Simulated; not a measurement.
## In2O3 (R-3c): Ti_In, q = 0

Wanted: the geometry of Ti_In at charge 0 in In2O3 (R-3c), and the states that it brings. We take a cell of 80 host atoms with 1 In taken out and 1 Ti put in.

Method: plane-wave PAW DFT, r2SCAN; relaxation and single points of a defect supercell.

### Step 1. The structure

The cell holds 80 atoms: 31 In, 1 Ti and 48 O. Cell: a = 11.607 Å, b = 11.607 Å, c = 11.607 Å, α = 56.7°, β = 56.7°, γ = 56.7°. It derives from In2O3 (space group R-3c). Nearest the centre at fractional (0.429, 0.429, 0.429): Ti2 at 0.00 Å, O50 at 2.13 Å, O28 at 2.13 Å, O19 at 2.13 Å, O27 at 2.26 Å, O16 at 2.26 Å, O45 at 2.26 Å, In1 at 3.12 Å.

As a file:

```xyz
80
Lattice="5.5087 3.1804 9.7090 -5.5087 3.1804 9.7090 0.0000 -6.3609 9.7090" Properties=species:S:1:pos:R:3 pbc="T T T"
In    0.0000    0.0000    9.3634
Ti    0.0000    0.0000   12.4819
In    0.0000    0.0000    5.2001
In    0.0000    0.0000    2.0816
O    -1.9374   -0.1753    6.0681
O     0.8169    1.7655    6.0681
O     1.1205   -1.5902    6.0681
O     1.9374    0.1753    8.4954
O    -1.1205    1.5902    8.4954
O    -0.8169   -1.7655    8.4954
In    0.0000   -3.1804   14.2179
In    0.0000   -3.1804   17.3364
In    0.0000   -3.1804   10.0546
In    0.0000   -3.1804    6.9361
O    -1.9374   -3.3557   10.9226
O     0.8169   -1.4149   10.9226
O     1.1205   -4.7707   10.9226
O     1.9374   -3.0052   13.3499
O    -1.1205   -1.5902   13.3499
O    -0.8169   -4.9460   13.3499
In   -2.7543    1.5902   14.2179
In   -2.7543    1.5902   17.3364
In   -2.7543    1.5902   10.0546
In   -2.7543    1.5902    6.9361
O    -4.6918    1.4149   10.9226
O    -1.9374    3.3557   10.9226
O    -1.6338    0.0000   10.9226
O    -0.8169    1.7655   13.3499
O    -3.8749    3.1804   13.3499
O    -3.5713   -0.1753   13.3499
In   -2.7543   -1.5902   19.0724
In   -2.7543   -1.5902   22.1909
In   -2.7543   -1.5902   14.9091
In   -2.7543   -1.5902   11.7906
O    -4.6918   -1.7655   15.7771
O    -1.9374    0.1753   15.7771
O    -1.6338   -3.1804   15.7771
O    -0.8169   -1.4149   18.2044
O    -3.8749    0.0000   18.2044
O    -3.5713   -3.3557   18.2044
In    2.7543    1.5902   14.2179
In    2.7543    1.5902   17.3364
In    2.7543    1.5902   10.0546
In    2.7543    1.5902    6.9361
O     0.8169    1.4149   10.9226
O     3.5713    3.3557   10.9226
O     3.8749    0.0000   10.9226
O     4.6918    1.7655   13.3499
O     1.6338    3.1804   13.3499
O     1.9374   -0.1753   13.3499
In    2.7543   -1.5902   19.0724
In    2.7543   -1.5902   22.1909
In    2.7543   -1.5902   14.9091
In    2.7543   -1.5902   11.7906
O     0.8169   -1.7655   15.7771
O     3.5713    0.1753   15.7771
O     3.8749   -3.1804   15.7771
O     4.6918   -1.4149   18.2044
O     1.6338    0.0000   18.2044
O     1.9374   -3.3557   18.2044
In    0.0000    3.1804   19.0724
In    0.0000    3.1804   22.1909
In    0.0000    3.1804   14.9091
In    0.0000    3.1804   11.7906
O    -1.9374    3.0052   15.7771
O     0.8169    4.9460   15.7771
O     1.1205    1.5902   15.7771
O     1.9374    3.3557   18.2044
O    -1.1205    4.7707   18.2044
O    -0.8169    1.4149   18.2044
In    0.0000    0.0000   23.9269
In    0.0000    0.0000   27.0454
In    0.0000    0.0000   19.7636
In    0.0000    0.0000   16.6451
O    -1.9374   -0.1753   20.6316
O     0.8169    1.7655   20.6316
O     1.1205   -1.5902   20.6316
O     1.9374    0.1753   23.0589
O    -1.1205    1.5902   23.0589
O    -0.8169   -1.7655   23.0589
```

Screening for the image-charge correction: ε∞ = (5.22, 5.22, 4.98), ε0 = (12.14, 12.14, 15.15), computed on the host (DFPT, PBEsol, on the r2SCAN cell), and a cell off the functional's own equilibrium shifts the ionic part.

The cell's shortest repeat is 11.0 Å.

The total moment is held at 1 μB.

### Step 2. Relaxing the atoms, r2SCAN

Random displacements of about 0.05 Å break the site symmetry at the start, so that the relaxation can reach a distorted minimum if there is one. Forces are taken at one point at (¼, ¼, ¼). The electron count is odd, so at least one spin is unpaired; this run locks the moment at 1 μB.

q0_M1.relax/input.yaml reads:

```yaml
crystal:
  lattice:
    - [2.75434774, 1.59022343, 4.85449674]
    - [-2.75434774, 1.59022343, 4.85449674]
    - [0.0, -3.1804468, 4.85449676]
  atoms:
    - { symbol: In, position: [0.64293421, 0.64293421, 0.64293421] }
    - { symbol: In, position: [0.85706579, 0.85706579, 0.85706579] }
    - { symbol: In, position: [0.35706579, 0.35706579, 0.35706579] }
    - { symbol: In, position: [0.14293421, 0.14293421, 0.14293421] }
    - { symbol: O, position: [0.04658888, 0.75, 0.45341112] }
    - { symbol: O, position: [0.75, 0.45341112, 0.04658888] }
    - { symbol: O, position: [0.45341112, 0.04658888, 0.75] }
    - { symbol: O, position: [0.95341112, 0.25, 0.54658888] }
    - { symbol: O, position: [0.54658888, 0.95341112, 0.25] }
    - { symbol: O, position: [0.25, 0.54658888, 0.95341112] }
  supercell: [2, 2, 2]
  defects: [{ substitution: { at: 1, symbol: Ti } }]
basis:
  ecutwfc: 500
  xc_grid: 2
hamiltonian:
  xc: r2scan
  pseudopotentials: { kind: paw, paw: { folder: soft_1 } }
kpoints:
  mp_grid: { grid: [1, 1, 1], shift: [0.25, 0.25, 0.25] }
magnetization:
  spin_polarized: true
  initial_magnetization: 1
  spin_locking: { lock_magnetization: hard }
scf:
  occupations: { method: fixed }
  max_iter: 80
output:
  forces: true
  charged_corrections:
    epsilon: [5.22, 5.22, 4.98]
    static_epsilon: [12.14, 12.14, 15.15]
relax:
  f_tol: 0.02
  max_steps: 80
  random_displacement: { amplitude: 0.05, seed: 4886 }
checkpoint:
  write: "../q0_M1.relax.run"
  compress: false
  write_wavefunctions: true
  write_every: 100000
```

Run with:

```sh
> dft run input.yaml --threads 4 --pin off --max-ram 15073MiB --backend cpu --events-out ev --progress --plain --runs-dir out
```

Numbers of over 12 decimals in the logs are rounded to 6 here.

Output:

```text
[... repeated set-up lines and file paths are left out, and long positions are rounded to six places ...]
Warning: This run holds its total moment fixed (magnetization.spin_locking.lock_magnetization: hard) and mixes its density by anderson or broyden (scf.mixing.algorithm, typed or taken by auto). [...]
Engine: dft, aarch64-unknown-linux-gnu
Pseudopotentials: kind: paw
Pseudopotential: In, paw, valence charge 13, recommended cutoff 500 eV (meta_gga), soft_1/In.paw
Pseudopotential: Ti, paw, valence charge 12, recommended cutoff 500 eV (meta_gga), soft_1/Ti.paw
Pseudopotential: O, paw, valence charge 6, recommended cutoff 500 eV (meta_gga), soft_1/O.paw
Functional definition: r2SCAN
  parameter k0 = 0.174
  parameter k1 = 0.065
  parameter a1 = 4.9479
  exchange = r2scan_x(k0 = k0, k1 = k1, a1 = a1)
  correlation = r2scan_c
Crystal: 80 atoms, lattice volume = 1020.616 Å³
Basis set: ecut = 500 eV, 25859 PW (Γ), exchange–correlation on 180×180×180 points (8 copies of the dense FFT grid, shifted against one another)
Bands: 432, of which v1, the nominal top of the filled ones, is band 352 counted from 1 (351 counted from 0)
Symmetry: 1 space group operations
k-points: 1
Non-local potential: In, projectors of the file, l = 0: 2, l = 1: 2, l = 2: 2, l = 3: 1
Non-local potential: Ti, projectors of the file, l = 0: 3, l = 1: 2, l = 2: 3, l = 3: 1
Non-local potential: O, projectors of the file, l = 0: 2, l = 1: 2, l = 2: 1
PAW form: soft (Blöchl's): semilocal exchange-correlation on the pseudo side does not see the compensation charge
PAW frozen core: In, regenerated for the run's functional (the file was generated under x = pbe(κ = 0.804, μ = 0.219515), c = pbe(β = 0.066725))
PAW frozen core: Ti, regenerated for the run's functional (the file was generated under x = pbe(κ = 0.804, μ = 0.219515), c = pbe(β = 0.066725))
PAW frozen core: O, regenerated for the run's functional (the file was generated under x = pbe(κ = 0.804, μ = 0.219515), c = pbe(β = 0.066725))
PAW one-centre angular grid: In, 590 points (default); XC on 160 Gauss nodes
PAW one-centre angular grid: Ti, 590 points (default); XC on 160 Gauss nodes
PAW one-centre angular grid: O, 302 points (default); XC on 160 Gauss nodes
Initial density: superposition of atomic densities (chi_scale 0.1, normalization cell, long waves kept (reshape's long-wave potential 0.05 eV rms))
Starting moments: Σ|m| = 1 μB on 80 of 80 sites
Initial wavefunctions: pseudopotential atomic-orbital guess
Functional: x = r2scan, c = r2scan; τ floored in thin density (d = 2e-4 eV/Å³)
SCF iter   1: F=—  HF=-203791.713032 eV  |F-HF|=—  |Δ(HF+E_count)|=         —  Δρ=3.73e-2 (↑3.61e-2 ↓3.73e-2)  dr2=4.20e1  dr2_τ=9.75e-1  dr2_m=4.09e-3  M=1.000 μB ∫|m|=1.017 μB  β_m=1.20  ethr=3.10e-3  ⟨swp⟩=4.0  Hψ=2488  notcnv=0  defer=152
preconditioner: auto → Resta (q_TF=auto, 2.564 Å⁻¹)  ε∞=4.1  [insulator: Δε(μ)=0.871 eV  Ē_g=17.429 eV  n_scr=294 (ndim 8)  ℏωp=30.6 eV  f_vac=0.000  ε∞_Penn≈4.1]
spin=Collinear: Resta preconditioning applied to the charge; magnetization (m = ρ↑ − ρ↓) channel mixes plain (no charge-response kernel on spin).
SCF iter   2: F=—  HF=-203788.652462 eV  |F-HF|=—  |Δ(HF+E_count)|=    3.06e0  Δρ=2.90e-2 (↑2.90e-2 ↓2.55e-2)  dr2=2.16e1  dr2_τ=1.93e-1  dr2_m=4.50e-1  M=1.000 μB ∫|m|=1.093 μB  β_m=1.20  ethr=3.10e-3  ⟨swp⟩=2.0  Hψ=950  notcnv=0  defer=152  κ⁻¹=1.0e0(r=1)
SCF iter   3: F=—  HF=-203787.314895 eV  |F-HF|=—  |Δ(HF+E_count)|=    1.34e0  Δρ=2.01e-2 (↑2.01e-2 ↓1.80e-2)  dr2=1.03e1  dr2_τ=1.06e-1  dr2_m=3.81e-1  M=1.000 μB ∫|m|=1.108 μB  β_m=1.20  ethr=3.07e-3  ⟨swp⟩=3.0  Hψ=1901  notcnv=0  defer=153  κ⁻¹=2.9e-1(r=2)
SCF iter   4: F=—  HF=-203786.661939 eV  |F-HF|=—  |Δ(HF+E_count)|=   6.53e-1  Δρ=6.43e-3 (↑6.26e-3 ↓6.43e-3)  dr2=9.60e-1  dr2_τ=1.83e-2  dr2_m=3.88e-3  M=1.000 μB ∫|m|=1.134 μB  β_m=1.20  ethr=1.46e-3  ⟨swp⟩=2.0  Hψ=1427  notcnv=0  defer=153  κ⁻¹=3.7e-2(r=3)
SCF iter   5: F=—  HF=-203786.662866 eV  |F-HF|=—  |Δ(HF+E_count)|=   9.27e-4  Δρ=5.01e-3 (↑5.01e-3 ↓3.43e-3)  dr2=5.60e-1  dr2_τ=9.68e-3  dr2_m=2.53e-2  M=1.000 μB ∫|m|=1.145 μB  β_m=1.20  ethr=1.37e-4  ⟨swp⟩=2.0  Hψ=835  notcnv=0  defer=155  κ⁻¹=4.8e-3(r=4)
SCF iter   6: F=—  HF=-203786.732387 eV  |F-HF|=—  |Δ(HF+E_count)|=   6.95e-2  Δρ=6.38e-3 (↑6.38e-3 ↓1.58e-3)  dr2=7.48e-1  dr2_τ=1.14e-2  dr2_m=1.02e-1  M=1.000 μB ∫|m|=1.189 μB  β_m=1.20  ethr=7.97e-5  ⟨swp⟩=3.0  Hψ=1427  notcnv=0  defer=157  κ⁻¹=3.6e-3(r=5)
SCF iter   7: F=—  HF=-203786.747891 eV  |F-HF|=—  |Δ(HF+E_count)|=   1.55e-2  Δρ=1.50e-3 (↑1.50e-3 ↓9.13e-4)  dr2=6.51e-2  dr2_τ=7.39e-4  dr2_m=2.24e-3  M=1.000 μB ∫|m|=1.175 μB  β_m=1.20  ethr=7.97e-5  ⟨swp⟩=3.0  Hψ=1427  notcnv=0  defer=157  κ⁻¹=3.9e-4(r=6)
SCF iter   8: F=—  HF=-203786.761876 eV  |F-HF|=—  |Δ(HF+E_count)|=   1.40e-2  Δρ=2.82e-3 (↑2.82e-3 ↓4.85e-4)  dr2=1.68e-1  dr2_τ=2.09e-3  dr2_m=1.75e-2  M=1.000 μB ∫|m|=1.169 μB  β_m=1.20  ethr=9.26e-6  ⟨swp⟩=3.0  Hψ=1537  notcnv=0  defer=157  κ⁻¹=8.3e-5(r=7)
SCF iter   9: F=—  HF=-203786.757602 eV  |F-HF|=—  |Δ(HF+E_count)|=   4.27e-3  Δρ=7.86e-4 (↑7.86e-4 ↓3.07e-4)  dr2=1.20e-2  dr2_τ=1.65e-4  dr2_m=1.21e-3  M=1.000 μB ∫|m|=1.178 μB  β_m=1.20  ethr=9.26e-6  ⟨swp⟩=3.0  Hψ=1538  notcnv=0  defer=157  κ⁻¹=5.7e-5(r=8)
SCF iter  10: F=—  HF=-203786.757457 eV  |F-HF|=—  |Δ(HF+E_count)|=   1.45e-4  Δρ=2.33e-4 (↑2.33e-4 ↓1.42e-4)  dr2=9.29e-4  dr2_τ=1.31e-5  dr2_m=8.88e-5  M=1.000 μB ∫|m|=1.177 μB  β_m=1.20  ethr=1.71e-6  ⟨swp⟩=2.0  Hψ=1420  notcnv=0  defer=156  κ⁻¹=1.6e-5(r=8)
SCF iter  11: F=—  HF=-203786.759430 eV  |F-HF|=—  |Δ(HF+E_count)|=   1.97e-3  Δρ=1.71e-4 (↑1.71e-4 ↓8.96e-5)  dr2=4.14e-4  dr2_τ=6.14e-6  dr2_m=3.66e-5  M=1.000 μB ∫|m|=1.179 μB  β_m=1.20  ethr=1.32e-7  ⟨swp⟩=2.0  Hψ=1497  notcnv=0  defer=156  κ⁻¹=5.3e-6(r=8)
SCF iter  12: F=—  HF=-203786.759619 eV  |F-HF|=—  |Δ(HF+E_count)|=   1.89e-4  Δρ=1.06e-4 (↑1.06e-4 ↓6.61e-5)  dr2=1.16e-4  dr2_τ=1.41e-6  dr2_m=4.65e-6  M=1.000 μB ∫|m|=1.178 μB  β_m=1.20  ethr=5.89e-8  ⟨swp⟩=2.0  Hψ=1423  notcnv=0  defer=156  κ⁻¹=4.6e-6(r=8)
SCF iter  13: F=—  HF=-203786.759693 eV  |F-HF|=—  |Δ(HF+E_count)|=   7.39e-5  Δρ=1.04e-4 (↑1.04e-4 ↓5.63e-5)  dr2=1.46e-4  dr2_τ=1.72e-6  dr2_m=9.71e-6  M=1.000 μB ∫|m|=1.178 μB  β_m=1.20  ethr=1.65e-8  ⟨swp⟩=2.0  Hψ=1353  notcnv=0  defer=156  κ⁻¹=7.4e-7(r=8)
SCF iter  14: F=—  HF=-203786.759828 eV  |F-HF|=—  |Δ(HF+E_count)|=   1.35e-4  Δρ=6.20e-5 (↑6.20e-5 ↓4.56e-5)  dr2=4.57e-5  dr2_τ=5.83e-7  dr2_m=1.06e-6  M=1.000 μB ∫|m|=1.179 μB  β_m=1.20  ethr=1.65e-8  ⟨swp⟩=2.5  Hψ=1774  notcnv=0  defer=156  κ⁻¹=8.2e-7(r=8)
[...]
[... the SCF cycles and remarks between the steps are left out from here to the last step ...]
relax step   2: F+E_penalty+E_count = -203788.82951763 eV  Δ(F+E_penalty+E_count) = -2.070e0 eV  max|allowed force component| = 1.370e0 eV/Å  Δτ_max = 0.1560 Å  (9 SCF iters, dr2 threshold 1.00e-4 eV, accepted)
relax step   3: F+E_penalty+E_count = -203789.08403345 eV  Δ(F+E_penalty+E_count) = -2.545e-1 eV  max|allowed force component| = 1.319e0 eV/Å  Δτ_max = 0.1750 Å  (9 SCF iters, dr2 threshold 1.00e-4 eV, accepted)
relax step   4: F+E_penalty+E_count = -203789.50351473 eV  Δ(F+E_penalty+E_count) = -4.195e-1 eV  max|allowed force component| = 5.079e-1 eV/Å  Δτ_max = 0.0828 Å  (7 SCF iters, dr2 threshold 1.00e-4 eV, accepted)
relax step   5: F+E_penalty+E_count = -203789.54448411 eV  Δ(F+E_penalty+E_count) = -4.097e-2 eV  max|allowed force component| = 6.567e-2 eV/Å  Δτ_max = 0.0317 Å  (6 SCF iters, dr2 threshold 3.82e-5 eV, accepted)
relax step   6: F+E_penalty+E_count = -203789.54629034 eV  Δ(F+E_penalty+E_count) = -1.806e-3 eV  max|allowed force component| = 3.153e-2 eV/Å  Δτ_max = 0.0056 Å  (8 SCF iters, accepted)
SCF iter   1: F=—  HF=-203789.544624 eV  |F-HF|=—  |Δ(HF+E_count)|=         —  Δρ=9.69e-5 (↑9.52e-5 ↓9.69e-5)  dr2=2.53e-4  dr2_τ=3.97e-4  dr2_m=6.67e-8  M=1.000 μB ∫|m|=1.086 μB  β_m=1.20  ethr=3.33e-7  ⟨swp⟩=4.0  Hψ=1935  notcnv=0  defer=157
SCF iter   2: F=—  HF=-203789.544899 eV  |F-HF|=—  |Δ(HF+E_count)|=   2.75e-4  Δρ=5.81e-5 (↑5.81e-5 ↓5.80e-5)  dr2=7.58e-5  dr2_τ=1.12e-6  dr2_m=2.39e-9  M=1.000 μB ∫|m|=1.086 μB  β_m=1.20  ethr=3.60e-8  ⟨swp⟩=2.0  Hψ=1638  notcnv=0  defer=152  κ⁻¹=1.0e0(r=1)
SCF iter   3: F=—  HF=-203789.546471 eV  |F-HF|=—  |Δ(HF+E_count)|=   1.57e-3  Δρ=3.14e-5 (↑3.14e-5 ↓3.14e-5)  dr2=2.16e-5  dr2_τ=4.05e-7  dr2_m=6.15e-10  M=1.000 μB ∫|m|=1.086 μB  β_m=1.20  ethr=1.08e-8  ⟨swp⟩=2.0  Hψ=1148  notcnv=0  defer=152  κ⁻¹=3.6e-2(r=2)
SCF iter   4: F=—  HF=-203789.546475 eV  |F-HF|=—  |Δ(HF+E_count)|=   4.49e-6  Δρ=9.19e-6 (↑9.11e-6 ↓9.19e-6)  dr2=2.89e-6  dr2_τ=3.96e-8  dr2_m=3.52e-10  M=1.000 μB ∫|m|=1.086 μB  β_m=1.20  ethr=3.07e-9  ⟨swp⟩=2.0  Hψ=1219  notcnv=0  defer=152  κ⁻¹=8.1e-4(r=3)
SCF iter   5: F=—  HF=-203789.546477 eV  |F-HF|=—  |Δ(HF+E_count)|=   1.52e-6  Δρ=5.06e-6 (↑5.06e-6 ↓5.01e-6)  dr2=1.05e-6  dr2_τ=1.18e-8  dr2_m=3.86e-10  M=1.000 μB ∫|m|=1.086 μB  β_m=1.20  ethr=4.12e-10  ⟨swp⟩=1.5  Hψ=713  notcnv=0  defer=152  κ⁻¹=3.9e-4(r=4)
SCF iter   6: F=-203789.546477 eV  HF=-203789.546477 eV  |F-HF|=5.53e-8  |Δ(HF+E_count)|=   2.47e-7  Δρ=1.24e-6 (↑1.24e-6 ↓1.23e-6)  dr2=5.13e-8  dr2_τ=8.32e-10  dr2_m=2.66e-10  M=1.000 μB ∫|m|=1.086 μB  ethr=1.42e-11  ⟨swp⟩=2.0  Hψ=2986  notcnv=0
SCF 7 converged in 6 iterations: F = -203789.546477 eV  dr2 = 5.13e-8
relax step   7: F+E_penalty+E_count = -203789.54647697 eV  Δ(F+E_penalty+E_count) = -1.866e-4 eV  max|allowed force component| = 3.793e-3 eV/Å  Δτ_max = 0.0020 Å  (6 SCF iters, accepted)
NSCF: frozen V_eff on 1 k-points
the band table was solved once a step of the walk had ended and its energy, with any forces and stress, was formed, with the checks that follow a solve (3360 applications of the Hamiltonian). They found nothing against the state; [...]
iter 1 solved again at ethr=7.32e-12 eV; its pass at ethr=3.10e-3 eV (dr2=5.14e-8 eV) is discarded
SCF iter   1: F=—  HF=-203789.546477 eV  |F-HF|=—  |Δ(HF+E_count)|=         —  Δρ=1.24e-6 (↑1.24e-6 ↓1.23e-6)  dr2=5.13e-8  dr2_τ=8.32e-10  dr2_m=2.66e-10  M=1.000 μB ∫|m|=1.086 μB  β_m=1.20  ethr=7.32e-12  ⟨swp⟩=1.0  Hψ=2398  notcnv=0
SCF iter   2: F=-203789.546477 eV  HF=-203789.546477 eV  |F-HF|=3.48e-8  |Δ(HF+E_count)|=   3.18e-8  Δρ=8.72e-7 (↑8.70e-7 ↓8.72e-7)  dr2=2.67e-8  dr2_τ=3.04e-10  dr2_m=1.04e-11  M=1.000 μB ∫|m|=1.086 μB  ethr=7.30e-12  ⟨swp⟩=2.0  Hψ=1575  notcnv=0
SCF 8 converged in 2 iterations: F = -203789.546477 eV  dr2 = 2.67e-8
NSCF: frozen V_eff on 1 k-points
the band table was solved once a step of the walk had ended and its energy, with any forces and stress, was formed, with the checks that follow a solve (2403 applications of the Hamiltonian). They found nothing against the state; [...]
SCF converged after 2 iterations
Stability not checked: this state was not tested for a lower state beside it, because the mixer in use, unlike msr1, does not test its closes by its own steps (another_mixer; see scf.mixing.algorithm and scf.lower_state_search)
Magnetization: 1.0000 μB (352.0000 up, 351.0000 down)
Absolute magnetization: 1.0547 μB (∫|ρ↑−ρ↓|, with the PAW one-centre terms)
Spin contamination: 0.0001 ħ² per cell (⟨S²⟩ above its minimum at these occupations)
Per-site moments (μB) at R_I (Å): [(0.00397818, 0.877267), (0.00302269, 0.781675), (0.00431378, 0.880483), [... 77 left out ...]
Free energy (F): -203789.546477 eV
Harris-Foulkes:  -203789.546477 eV  (|F-HF|=3.48e-8)
Internal energy: -203789.546477 eV  (E = F + TS)
E sigma→0 (E₀):  -203789.546477 eV
Fermi energy:    10.678141 (↑ 10.678141, ↓ 8.408453) eV
--- Per-component energies (eV) ---
  E_band       = -463.703496
  E_kinetic    = 15255.986834
  E_local      = -45241.783569  (includes V_loc(G=0)·N_el)
  E_nonlocal   = 12782.353895
  E_hartree    = 17798.907256
  E_xc         = -7548.325717
  E_vxc        = -7921.192600  (∫ρ·V_xc dr)
  E_paw        = -140416.661505  (= ΣΔE_a)
  E_vpaw       = -11447.692483  (= ΣTr[D̂ρ^β])
  E_aug_tail   = 0.009781  (compensation charges beyond the density's cutoff)
  E_vtau       = 510.802601  (kinetic-family band-sum trace: ∫τ·v_τ [+ j·A + Jᵃ·Aᵃ] dr)
  E_ewald      = -56448.178859
  E_core_change = 28.145407  (= ΣΔE_core)
  E_smearing   = -0.000000  (= −TS)
  E_closure    = -0.000000  (closes the sum)
  Σ components = -203789.546477   (vs F -203789.546477, Δ=0.00e0)
--- Forces (eV/Å), atoms counted from 1 ---
  atom   1  In    -0.00034231    -0.00004828    -0.00381993
  atom   2  Ti    -0.00024506    -0.00158953    -0.00245355
  [... 13 atoms left out ...]
  atom  16  O      0.00076893     0.00194642    -0.00133232
  [... 2 atoms left out ...]
  atom  19  O     -0.00091357    -0.00116823     0.00278622
  [... 7 atoms left out ...]
  atom  27  O      0.00126114    -0.00103702    -0.00126115
  atom  28  O     -0.00026003     0.00276919     0.00234506
  [... 5 atoms left out ...]
  atom  34  In    -0.00002125     0.00057304    -0.00132205
  [... 10 atoms left out ...]
  atom  45  O     -0.00213374    -0.00188662     0.00027994
  [... 4 atoms left out ...]
  atom  50  O      0.00136503    -0.00126294     0.00143299
  [... 13 atoms left out ...]
  atom  64  In     0.00057936     0.00291979    -0.00058927
  [... 16 atoms left out ...]
  max |Σ_I F_I| component: 1.75e-3 eV/Å
--- Band table (eV) ---
  k-point 0 ↑: bands = ["-50.0985", "-25.2906", "-25.2904", "-25.2713", [... 424 left out ...] "19.3294", "19.4231", "19.4905", "19.5842"]
  k-point 0 ↓: bands = ["-50.0929", "-25.2871", "-25.2870", "-25.2609", [... 424 left out ...] "19.3620", "19.4565", "19.5222", "19.6166"]
--- Relaxed structure (7 steps of the walk, 7 accepted, 0 SCFs on fresh bases) ---
  F+E_penalty+E_count = -203789.54647697 eV   max|allowed force component| = 3.793e-3 eV/Å
  atoms:
    - { symbol: In, position: [0.321593, 0.321308, 0.320874] }
    - { symbol: Ti, position: [0.428231, 0.427957, 0.427505] }
    [... 13 atoms left out ...]
    - { symbol: O, position: [0.374899, 0.236150, 0.520336] }
    [... 2 atoms left out ...]
    - { symbol: O, position: [0.295387, 0.469297, 0.603741] }
    [... 7 atoms left out ...]
    - { symbol: O, position: [0.236417, 0.520776, 0.374190] }
    - { symbol: O, position: [0.469571, 0.604182, 0.294678] }
    [... 5 atoms left out ...]
    - { symbol: In, position: [0.073206, 0.572235, 0.567848] }
    [... 10 atoms left out ...]
    - { symbol: O, position: [0.521058, 0.374620, 0.235678] }
    [... 4 atoms left out ...]
    - { symbol: O, position: [0.604471, 0.295123, 0.468842] }
    [... 13 atoms left out ...]
    - { symbol: In, position: [0.572505, 0.568265, 0.072505] }
    [... 16 atoms left out ...]
```

It took 11 min on 4 threads of Arm Neoverse V2, shared host; peak memory 6.7 GiB; 42 min of CPU time.

The steps of the relaxation:

```csv
step,energy less that of the first step (eV),largest force component (eV/Å)
1,0.0000,2.0923
2,-2.0696,1.3704
3,-2.3241,1.3194
4,-2.7436,0.5079
5,-2.7846,0.0657
6,-2.7864,0.0315
7,-2.7865,0.0038
```

The atoms that moved most (Å, from the sites as typed, ahead of the random displacement, the mean shift of all atoms taken out):

```csv
atom,dx,dy,dz,length
O50,-0.235,0.050,-0.069,0.250
O28,0.074,-0.229,-0.069,0.250
O19,0.161,0.178,-0.069,0.250
O16,-0.054,0.045,0.056,0.090
O27,0.066,0.024,0.056,0.090
O45,-0.012,-0.069,0.056,0.090
O37,0.011,0.029,-0.038,0.049
O56,-0.030,-0.005,-0.038,0.049
```

The largest force component ends at 0.0038 eV/Å, within the tolerance of 0.02 eV/Å. The energy fell by 2.79 eV, counted from the randomly displaced start.

Neighbours of Ti2 at the end:

```
atom  distance (Å)
 O28         1.895
 O19         1.895
 O50         1.895
 O27         2.155
 O16         2.155
 O45         2.156
 In1         3.106
In54         3.236
In64         3.236
In34         3.237
```

(Part 1 of 2 ends here.)

[Logs are printed without paths, hosts, clocks, repeated set-up lines and the standing remarks that a program may print on its own settings, such as how far it seeks lower states.]

[Hosts, paths, dates, database ids (printed as entryN), source tags and the programs' standing remarks are cut or masked in the printed files.]

[A defect's name tells the site on which it was built; relaxed atoms can leave that site.]

[For some hosts the program warned that the k-mesh of the response run may be too coarse for force constants and the static dielectric constant; such warnings are not shown here.]
